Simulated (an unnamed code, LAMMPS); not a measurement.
## Liquid mixture of diglyme and H2O at 300 K (72 atoms): cheaper and dearer calculations compared

One fixed geometry of liquid mixture of diglyme and H2O at 300 K (72 atoms) is solved on a ladder of settings. A setting counts as converged where the r.m.s. difference of forces stays under 1 % of the r.m.s. force.

Method: Kohn-Sham DFT, PBE+D3(BJ), PAW (set soft_2), plane waves, in the unnamed code.

## (1) Set-up

The cell holds 72 atoms: 18 C, 10 O and 44 H. Cell: a = 9.050 Å, b = 9.050 Å, c = 9.050 Å, α = 90.0°, β = 90.0°, γ = 90.0°. 3 diglyme, 1 H2O placed at random, at 0.942 g/cm³; overlaps pushed apart, then 10 ps at 450 K with MMFF94 bonds, angles, torsions, charges and radii (Halgren, J. Comput. Chem. 17, 490 (1996)) in harmonic and 12-6 forms; SPC/E water (Berendsen, Grigera and Straatsma, J. Phys. Chem. 91, 6269 (1987)). Snapshot after 20 ps at 300 K and fixed volume.

Limits known from the start: The network of contacts between molecules at the start is that of the classical potential that made the cell, and needn't be the one that DFT or experiment would give. The density was typed from a rule of thumb and may lie off the real one at this temperature. Only the Γ point is sampled in the main run, in a cell whose shortest periodic width is 9 Å.

## (2) How the cell was made

A classical potential makes the cell.

This step: classical MD, MMFF94 bonds, angles, torsions, charges and radii (Halgren, J. Comput. Chem. 17, 490 (1996)) in harmonic and 12-6 forms; SPC/E water (Berendsen, Grigera and Straatsma, J. Phys. Chem. 91, 6269 (1987)) (LAMMPS 22 Jul 2025 - Update 4).

The input, in.lmp:

```
# liquid mixture of diglyme and H2O
units real
atom_style full
boundary p p p
bond_style harmonic
angle_style harmonic
dihedral_style opls
improper_style harmonic
special_bonds lj 0 0 0.5 coul 0 0 0.75
read_data data.lmp
neigh_modify delay 0 every 1 check yes one 4000
comm_modify cutoff 12.0
timestep 0.5
thermo_style custom step time temp pe press density
thermo_modify norm yes
# push overlapping molecules apart
pair_style soft 2.6
pair_coeff * * 0.0
variable a equal ramp(1,60)
fix ad all adapt 1 pair soft a * * v_a
velocity all create 450 636097 mom yes dist gaussian
fix lim all nve/limit 0.03
fix lan all langevin 450 450 50 636098 zero yes
thermo 1000
run 3000 post no
unfix ad
pair_style lj/cut/coul/long 8.1
pair_modify mix arithmetic tail yes
pair_coeff 1 1 0.0678 3.3680   # C
pair_coeff 2 2 0.0763 3.0430   # O
pair_coeff 3 3 0.0216 2.5400   # H
pair_coeff 4 4 0.1553 3.1660   # O
pair_coeff 5 5 0.0000 1.0000   # H
kspace_style pppm 1.0e-4
# [... 18 lines left out ...]
compute msd all msd com yes
thermo 5000
fix md all nvt temp 300 300 100
run 20000 post no
print "== T300: mean square displacement over the hold $(c_msd[4]:%.2f) A^2"
unfix md
uncompute msd
write_dump all custom T300.dump id type xs ys zs modify sort id
```

Run with:

```bash
$ lmp -in in.lmp -log none -nocite
```

Numbers of over 12 decimals in the logs are rounded to 6 here.

The program printed:

```text
LAMMPS (22 Jul 2025 - Update 4)
Reading data file ...
  orthogonal box = (0 0 0) to (9.05042 9.05042 9.05042)
  72 atoms
  orthogonal box = (0 0 0) to (9.05042 9.05042 9.05042)
  68 bonds
  118 angles
  108 dihedrals
WARNING: Bond/angle/dihedral extent > half of periodic box length
   Step          Time           Temp          PotEng         Press         Density
         0   0              450            0.85831681    -2348.4927      0.94199841
      1000   500            413.47002      2.1502841      18841.862      0.94199841
      2000   1000           509.17971      2.3294355      26645.377      0.94199841
      3000   1500           433.09032      2.0006246      8457.6043      0.94199841
WARNING: Bond/angle/dihedral extent > half of periodic box length
PPPM initialization ...
  G vector (1/distance) = 0.31022995
  grid = 5 5 5
[... 31 lines left out ...]
WARNING: Bond/angle/dihedral extent > half of periodic box length
   Step          Time           Temp          PotEng         Press         Density
[... 4 lines left out ...]
WARNING: Bond/angle/dihedral extent > half of periodic box length
WARNING: Bond/angle/dihedral extent > half of periodic box length
   Step          Time           Temp          PotEng         Press         Density
[... 2 lines left out ...]
     25000   24000          316.18683      2.0192744      4112.2337      0.94199841
     30000   29000          301.60721      1.9830423     -4475.2408      0.94199841
     35000   34000          327.198        1.9178896      7998.6792      0.94199841
     37000   36000          279.33397      2.0105719     -1321.8933      0.94199841
WARNING: Bond/angle/dihedral extent > half of periodic box length
== T300: mean square displacement over the hold 6.05 A^2
```

The input also reads data.lmp (atoms, bonds and types; not printed here).

## (3) Plane-wave single point

This run is the reference for what follows, at a cutoff of 420 eV.

The input, input.yaml:

```yaml
crystal:
  lattice:
    - [9.05042, 0.0, 0.0]
    - [0.0, 9.05042, 0.0]
    - [0.0, 0.0, 9.05042]
  atoms:
    - { symbol: C, position: [0.30828, 0.58674, 0.25191] }
    - { symbol: O, position: [0.274, 0.74111, 0.30196] }
    - { symbol: C, position: [0.11934, 0.76897, 0.33398] }
    - { symbol: C, position: [0.06229, 0.70856, 0.48632] }
    - { symbol: O, position: [0.05423, 0.5567, 0.49344] }
    - { symbol: C, position: [0.07792, 0.51063, 0.64036] }
    - { symbol: C, position: [0.95046, 0.54709, 0.74951] }
    - { symbol: O, position: [0.01644, 0.51774, 0.89578] }
    - { symbol: C, position: [0.89767, 0.53244, 0.00242] }
    - { symbol: H, position: [0.28084, 0.50885, 0.33927] }
    - { symbol: H, position: [0.4318, 0.58399, 0.23658] }
    - { symbol: H, position: [0.24791, 0.56624, 0.14979] }
    - { symbol: H, position: [0.04366, 0.71636, 0.25029] }
    - { symbol: H, position: [0.1148, 0.89266, 0.33551] }
    - { symbol: H, position: [0.95499, 0.75405, 0.50934] }
    - { symbol: H, position: [0.13503, 0.74586, 0.57331] }
    - { symbol: H, position: [0.09397, 0.38887, 0.63729] }
    - { symbol: H, position: [0.18607, 0.55102, 0.69268] }
    - { symbol: H, position: [0.85321, 0.47541, 0.73442] }
    - { symbol: H, position: [0.91961, 0.66499, 0.7458] }
    - { symbol: H, position: [0.93701, 0.5453, 0.11535] }
    - { symbol: H, position: [0.80883, 0.61533, 0.9738] }
    - { symbol: H, position: [0.83722, 0.42647, 0.99897] }
    - { symbol: C, position: [0.4915, 0.0155, 0.5443] }
    - { symbol: O, position: [0.54541, 0.1382, 0.61759] }
    - { symbol: C, position: [0.44908, 0.1669, 0.73038] }
    - { symbol: C, position: [0.49866, 0.29401, 0.82145] }
    - { symbol: O, position: [0.4822, 0.42457, 0.74088] }
    - { symbol: C, position: [0.52707, 0.53971, 0.83365] }
    - { symbol: C, position: [0.52604, 0.67908, 0.74614] }
    - { symbol: O, position: [0.65664, 0.70495, 0.6567] }
    - { symbol: C, position: [0.65241, 0.63909, 0.51153] }
    - { symbol: H, position: [0.58357, 0.93975, 0.53982] }
    - { symbol: H, position: [0.45603, 0.03354, 0.43161] }
    - { symbol: H, position: [0.38543, 0.97595, 0.59194] }
    - { symbol: H, position: [0.44454, 0.06272, 0.79734] }
    - { symbol: H, position: [0.33807, 0.18373, 0.70137] }
    - { symbol: H, position: [0.44597, 0.29423, 0.92744] }
    - { symbol: H, position: [0.6194, 0.2757, 0.84376] }
    - { symbol: H, position: [0.64048, 0.51244, 0.86974] }
    - { symbol: H, position: [0.44988, 0.55279, 0.92268] }
    - { symbol: H, position: [0.42549, 0.68391, 0.67801] }
    - { symbol: H, position: [0.5235, 0.78018, 0.82009] }
    - { symbol: H, position: [0.67527, 0.51514, 0.51727] }
    - { symbol: H, position: [0.72349, 0.68643, 0.42317] }
    - { symbol: H, position: [0.54564, 0.65889, 0.46585] }
    - { symbol: C, position: [0.66794, 0.27575, 0.27781] }
    - { symbol: O, position: [0.776, 0.24357, 0.16904] }
    - { symbol: C, position: [0.91585, 0.2159, 0.23799] }
    - { symbol: C, position: [0.02867, 0.17484, 0.11694] }
    - { symbol: O, position: [0.03187, 0.01328, 0.08549] }
    - { symbol: C, position: [0.89393, 0.95009, 0.0299] }
    - { symbol: C, position: [0.8409, 0.03224, 0.88858] }
    - { symbol: O, position: [0.96037, 0.01984, 0.78578] }
    - { symbol: C, position: [0.93425, 0.10796, 0.65216] }
    - { symbol: H, position: [0.63493, 0.38914, 0.24549] }
    - { symbol: H, position: [0.57933, 0.20078, 0.27488] }
    - { symbol: H, position: [0.72041, 0.28758, 0.38424] }
    - { symbol: H, position: [0.94678, 0.31071, 0.30201] }
    - { symbol: H, position: [0.9047, 0.12299, 0.31861] }
    - { symbol: H, position: [0.14343, 0.19974, 0.14964] }
    - { symbol: H, position: [0.00964, 0.23788, 0.02181] }
    - { symbol: H, position: [0.81958, 0.95342, 0.11532] }
    - { symbol: H, position: [0.92432, 0.83576, 0.00367] }
    - { symbol: H, position: [0.80999, 0.14439, 0.89582] }
    - { symbol: H, position: [0.75351, 0.96796, 0.84468] }
    - { symbol: H, position: [0.91278, 0.22006, 0.68042] }
    - { symbol: H, position: [0.03516, 0.10221, 0.5897] }
    - { symbol: H, position: [0.8318, 0.07465, 0.59151] }
    - { symbol: O, position: [0.30332, 0.91205, 0.02559] }
    - { symbol: H, position: [0.19479, 0.92484, 0.00928] }
    - { symbol: H, position: [0.32109, 0.87584, 0.12846] }
kpoints:
  mp_grid: { grid: [1, 1, 1] }
hamiltonian:
  xc: pbe
  dispersion: d3bj
scf:
  occupations: { method: fermi_dirac, width: 0.05 }
output:
  forces: true
  stress: true
  populations: true
  dos:
    method: { smearing: { sigma: 0.15 } }
    de: 0.1
    projected: { site_lists: { C: [C], H: [H], O: [O] } }
  eigenvalues: true
  write_density: true
  write_potential: true
  volumetric_format: npy
```

Run with:

```bash
$ dft run input.yaml --threads 4 --pin off --max-ram 8192MiB --backend cpu --events-out ev --progress --plain --runs-dir out
```

The program printed:

```text
Engine: dft, aarch64-unknown-linux-gnu
Pseudopotentials: kind: paw
Pseudopotential: C, paw, valence charge 4, recommended cutoff 420 eV (normal), C.paw
Pseudopotential: O, paw, valence charge 6, recommended cutoff 420 eV (normal), O.paw
Pseudopotential: H, paw, valence charge 1, recommended cutoff 420 eV (normal), H.paw
[... 5 lines on functional and potentials left out ...]
Crystal: 72 atoms, lattice volume = 741.321 Å³
Basis set: ecut = 420 eV, 14411 PW (Γ), exchange–correlation on 128×128×128 points (8 copies of the dense FFT grid, shifted against one another)
Bands: 160, of which v1, the nominal top of the filled ones, is band 88 counted from 1 (87 counted from 0)
Symmetry: 1 space group operations
Space group: P1 (ITA 1), of the structure as read, at distance tolerance 9.1e-5 Å
k-points: 1
[... 7 lines on functional and potentials left out ...]
Initial density: superposition of atomic densities (neutral atoms: chi_scale 0, normalization atom), corrected by the library's trained network
Initial wavefunctions: pseudopotential atomic-orbital guess
Functional: x = pbe(κ = 0.804, μ = 0.219515), c = pbe(β = 0.066725)
SCF iter   1: F=—  HF=-10889.044914 eV  |F-HF|=—  |Δ(HF+E_count)|=         —  Δρ=5.64e-3  dr2=2.45e-1  ethr=1.77e-3  ⟨swp⟩=6.0  Hψ=739  notcnv=0  defer=18
preconditioner: auto → Resta (q_TF=auto, 2.147 Å⁻¹)  ε∞=2.3  [insulator: Δε(μ)=4.688 eV  Ē_g=15.921 eV  σ=0.050 eV  W_gap=1.00  n_scr=122 (ndim 8)  ℏωp=17.9 eV  f_vac=0.268  D(μ)=0.00/eV (n_scr^D=0)  ε∞_Penn≈2.3]
SCF iter   2: F=—  HF=-10889.011359 eV  |F-HF|=—  |Δ(HF+E_count)|=   3.36e-2  Δρ=2.97e-3  dr2=4.81e-2  ethr=1.39e-4  ⟨swp⟩=3.0  Hψ=277  notcnv=0  defer=67
SCF iter   3: F=—  HF=-10889.016597 eV  |F-HF|=—  |Δ(HF+E_count)|=   5.24e-3  Δρ=1.18e-3  dr2=1.26e-2  ethr=2.73e-5  ⟨swp⟩=2.0  Hψ=186  notcnv=0  defer=67
SCF iter   4: F=—  HF=-10889.018619 eV  |F-HF|=—  |Δ(HF+E_count)|=   2.02e-3  Δρ=3.34e-4  dr2=1.17e-3  ethr=7.16e-6  ⟨swp⟩=2.0  Hψ=186  notcnv=0  defer=67
SCF iter   5: F=—  HF=-10889.018795 eV  |F-HF|=—  |Δ(HF+E_count)|=   1.76e-4  Δρ=1.70e-4  dr2=2.18e-4  ethr=6.62e-7  ⟨swp⟩=2.0  Hψ=182  notcnv=0  defer=67
SCF iter   6: F=—  HF=-10889.018747 eV  |F-HF|=—  |Δ(HF+E_count)|=   4.76e-5  Δρ=8.09e-5  dr2=4.10e-5  ethr=1.24e-7  ⟨swp⟩=2.0  Hψ=181  notcnv=0  defer=67
SCF iter   7: F=—  HF=-10889.019630 eV  |F-HF|=—  |Δ(HF+E_count)|=   8.83e-4  Δρ=2.11e-5  dr2=3.09e-6  ethr=2.33e-8  ⟨swp⟩=2.0  Hψ=248  notcnv=0  defer=67
SCF iter   8: F=—  HF=-10889.019629 eV  |F-HF|=—  |Δ(HF+E_count)|=   3.31e-7  Δρ=6.84e-6  dr2=3.37e-7  ethr=1.76e-9  ⟨swp⟩=2.0  Hψ=176  notcnv=0  defer=67
SCF iter   9: F=-10889.019629 eV  HF=-10889.019629 eV  |F-HF|=3.67e-8  |Δ(HF+E_count)|=   1.50e-9  Δρ=3.49e-6  dr2=7.66e-8  ethr=5.68e-11  ⟨swp⟩=20.0  Hψ=1330  notcnv=0
SCF 1 converged in 9 iterations: F = -10889.019629 eV  dr2 = 7.66e-8
  greatest PAW one-centre occupation: 0.864 electrons in one spin orbital (limit 2), on the O atom at site 27 (counted from 0), in its partial waves of l = 0
WARN: The input density's exchange-correlation potential varies sharply where the density is thin. Do not read a vacuum level from v_tot or v_xc, or from such a field of the output density. On a cell that repeats whose density bears no net charge and no dipole along the vacuum's axis use v_es (v_loc + v_h of the components); [...]
SCF converged after 9 iterations
Free energy (F): -10889.019629 eV
Harris-Foulkes:  -10889.019629 eV  (|F-HF|=3.67e-8)
Internal energy: -10889.019629 eV  (E = F + TS)
E sigma→0 (E₀):  -10889.019629 eV
Fermi energy:    1.247235 eV
--- Per-component energies (eV) ---
  E_band       = -1458.969889
  E_kinetic    = 4009.481184
  E_local      = -13996.419373  (includes V_loc(G=0)·N_el)
  E_nonlocal   = 1043.441017
  E_hartree    = 5257.487841
  E_xc         = -1995.909577
  E_vxc        = -2518.471081  (∫ρ·V_xc dr)
  E_paw        = -3395.078767  (= ΣΔE_a)
  E_vpaw       = -511.941049  (= ΣTr[D̂ρ^β])
  E_aug_tail   = -0.036400  (compensation charges beyond the density's cutoff)
  E_ewald      = -1808.950335
  E_disp       = -3.035220  (pairwise vdW)
  E_smearing   = -0.000000  (= −TS)
  E_closure    = -0.000000  (closes the sum)
  Σ components = -10889.019629   (vs F -10889.019629, Δ=0.00e0)
--- Forces (eV/Å), atoms counted from 1 ---
  atom   1  C      0.63306591     1.66626284     0.70294322
  atom   2  O     -0.17556830    -1.25502344    -0.12695050
  atom   3  C     -0.09300854    -0.64482866     0.66668186
  atom   4  C      1.01874326     1.59353298    -1.22661763
  atom   5  O      0.32202867    -1.36575420     0.05459516
  atom   6  C      0.38713928    -1.14838923     1.15939970
  atom   7  C      1.72874291    -0.19237937     0.62500101
  atom   8  O     -1.27652696     0.94791924    -0.13408592
  atom   9  C     -0.77918219    -0.92275251    -0.92007763
  atom  10  H     -0.23647550    -0.21248495     0.09853553
  atom  11  H     -0.96431125     0.11383181    -0.13475658
  atom  12  H     -0.02362976    -0.20026348    -0.27902144
  atom  13  H      0.60460221     0.65612772     0.03337083
  atom  14  H     -0.42360633    -0.80733289    -0.17624600
[...]
atom  71  H      0.96490638     0.06921267     0.78303927
  atom  72  H     -0.79294514     0.21615748    -1.02438878
  max |Σ_I F_I| component: 2.62e-4 eV/Å
--- Stress (GPa, compression-positive) ---
        0.481547       0.372857      -0.168152
        0.372857       1.427869       0.684399
       -0.168151       0.684399       0.628429
  P = ⅓ Tr σ = 0.8459 GPa (8.459 kbar)
--- Band table (eV) ---
  k-point 0: bands = ["-22.1689", "-22.0718", "-21.7637", "-21.5514", [... 144 levels ...], "10.1767", "10.2666", "10.3628", "10.4660", "10.5337", "10.5609", "10.6375", "10.7121", "10.7282", "10.8340", "10.9942", "11.0813"]
--- Löwdin populations: 72 sites ---
  site symbol       q [e]
     0      C      4.2360
     1      O      6.3539
     2      C      4.0444
[...]
71      H      0.6174
  spilling = 0.013682 (of n_electrons = 176.000000)
```

Run time: 4.1 s. Hardware: 4 threads of Arm Neoverse V2, shared host; peak memory 0.7 GiB; 15 s of CPU time.

The program notes that the exchange-correlation potential is rough where the density is thin.

Read from the output:

* free energy: -10889.0196 eV
* free energy per atom: -151.2364 eV/atom
* SCF cycles: 9
* pressure: 0.8459 GPa
* r.m.s. force component: 0.8546 eV/Å
* longest force: 3.586 eV/Å
* Fermi energy: 1.247 eV
* gap (highest filled to lowest empty level): 4.588 eV
* spilling of the projection: 0.01368

The r.m.s. force component of 0.85 eV/Å and the pressure of 0.85 GPa set the scale for the differences below.

## (4) Own harder PAW set (930 eV)

Another set of potentials is tried, to see how much of the result hangs on them. Both sets freeze the same number of core electrons. Besides, the cutoff goes from 420 to 930 eV.

This step: Kohn-Sham DFT, PBE+D3(BJ), PAW (dft set), plane waves (unnamed code).

input.yaml, the sections that differ from step 3:

```yaml
hamiltonian:
  xc: pbe
  dispersion: d3bj
  pseudopotentials: { kind: paw, source: dft }
output:
  forces: true
  stress: true
  populations: true
  dos:
    method: { smearing: { sigma: 0.08 } }
    de: 0.1
    projected: { site_lists: { C: [C], H: [H], O: [O] } }
  eigenvalues: true
# crystal, kpoints, scf: as in step 3
```

The program printed:

```text
[...]
Crystal: 72 atoms, lattice volume = 741.321 Å³
Basis set: ecut = 930 eV, 47833 PW (Γ), exchange–correlation on 216×216×216 points (8 copies of the dense FFT grid, shifted against one another)
Bands: 160, of which v1, the nominal top of the filled ones, is band 88 counted from 1 (87 counted from 0)
Symmetry: 1 space group operations
[...]
k-points: 1
[...]
SCF iter   1: F=—  HF=-10923.326171 eV  |F-HF|=—  |Δ(HF+E_count)|=         —  Δρ=1.22e-1  dr2=9.82e1  ethr=3.10e-3  ⟨swp⟩=7.0  Hψ=861  notcnv=0  defer=28
[...]
SCF iter  11: F=—  HF=-10889.207442 eV  |F-HF|=—  |Δ(HF+E_count)|=   4.59e-7  Δρ=4.95e-6  dr2=1.97e-7  ethr=1.04e-9  ⟨swp⟩=2.0  Hψ=177  notcnv=0  defer=67
SCF iter  12: F=-10889.207442 eV  HF=-10889.207442 eV  |F-HF|=7.92e-9  |Δ(HF+E_count)|=   8.67e-9  Δρ=2.06e-6  dr2=2.77e-8  ethr=5.68e-11  ⟨swp⟩=18.0  Hψ=1340  notcnv=0
SCF 1 converged in 12 iterations: F = -10889.207442 eV  dr2 = 2.77e-8
[...]
SCF converged after 12 iterations
Free energy (F): -10889.207442 eV
[...]
Internal energy: -10889.207442 eV  (E = F + TS)
E sigma→0 (E₀):  -10889.207442 eV
Fermi energy:    1.248313 eV
[...]
Σ components = -10889.207442   (vs F -10889.207442, Δ=0.00e0)
--- Forces (eV/Å), atoms counted from 1 ---
  atom   1  C      0.63455519     1.65182661     0.69949466
  atom   2  O     -0.16383351    -1.24907232    -0.12629699
  atom   3  C     -0.11066063    -0.63727896     0.67018852
  atom   4  C      1.01579083     1.62613499    -1.22736892
[...]
atom  72  H     -0.79511624     0.22380644    -1.04578007
  max |Σ_I F_I| component: 1.20e-4 eV/Å
--- Stress (GPa, compression-positive) ---
        0.489903       0.373582      -0.182802
        0.373582       1.450772       0.688685
       -0.182802       0.688685       0.653756
  P = ⅓ Tr σ = 0.8648 GPa (8.648 kbar)
--- Band table (eV) ---
[...]
--- Löwdin populations: 72 sites ---
  site symbol       q [e]
     0      C      4.2131
     1      O      6.3620
     2      C      4.0278
[...]
71      H      0.6169
  spilling = 0.013907 (of n_electrons = 176.000000)
```

Elapsed: 14 s, on 4 threads; peak memory 2 GiB; 55 s of CPU time.

Keys that differ from the reference: hamiltonian.pseudopotentials.kind = "paw" and hamiltonian.pseudopotentials.source = "dft".

Forces differ from the reference by 9.6 meV/Å r.m.s., 1.1 % of their size. It took 14 s and 12 cycles; the reference's time can't be set against it, since the two runs asked for unlike analyses.

[end of part 1 of 4]

[Logs are printed without paths, hosts, clocks, repeated set-up lines and the standing remarks that a program may print on its own settings, such as how far it seeks lower states.]

[Hosts, paths, dates, database ids (printed as entryN), source tags and the programs' standing remarks are cut or masked in the printed files.]

[The MMFF94 radii named for the starting cell were scaled by 0.96; in molecules described by MMFF94, hydrogen bound to N, O or S took a small fixed 12-6 site in their place.]
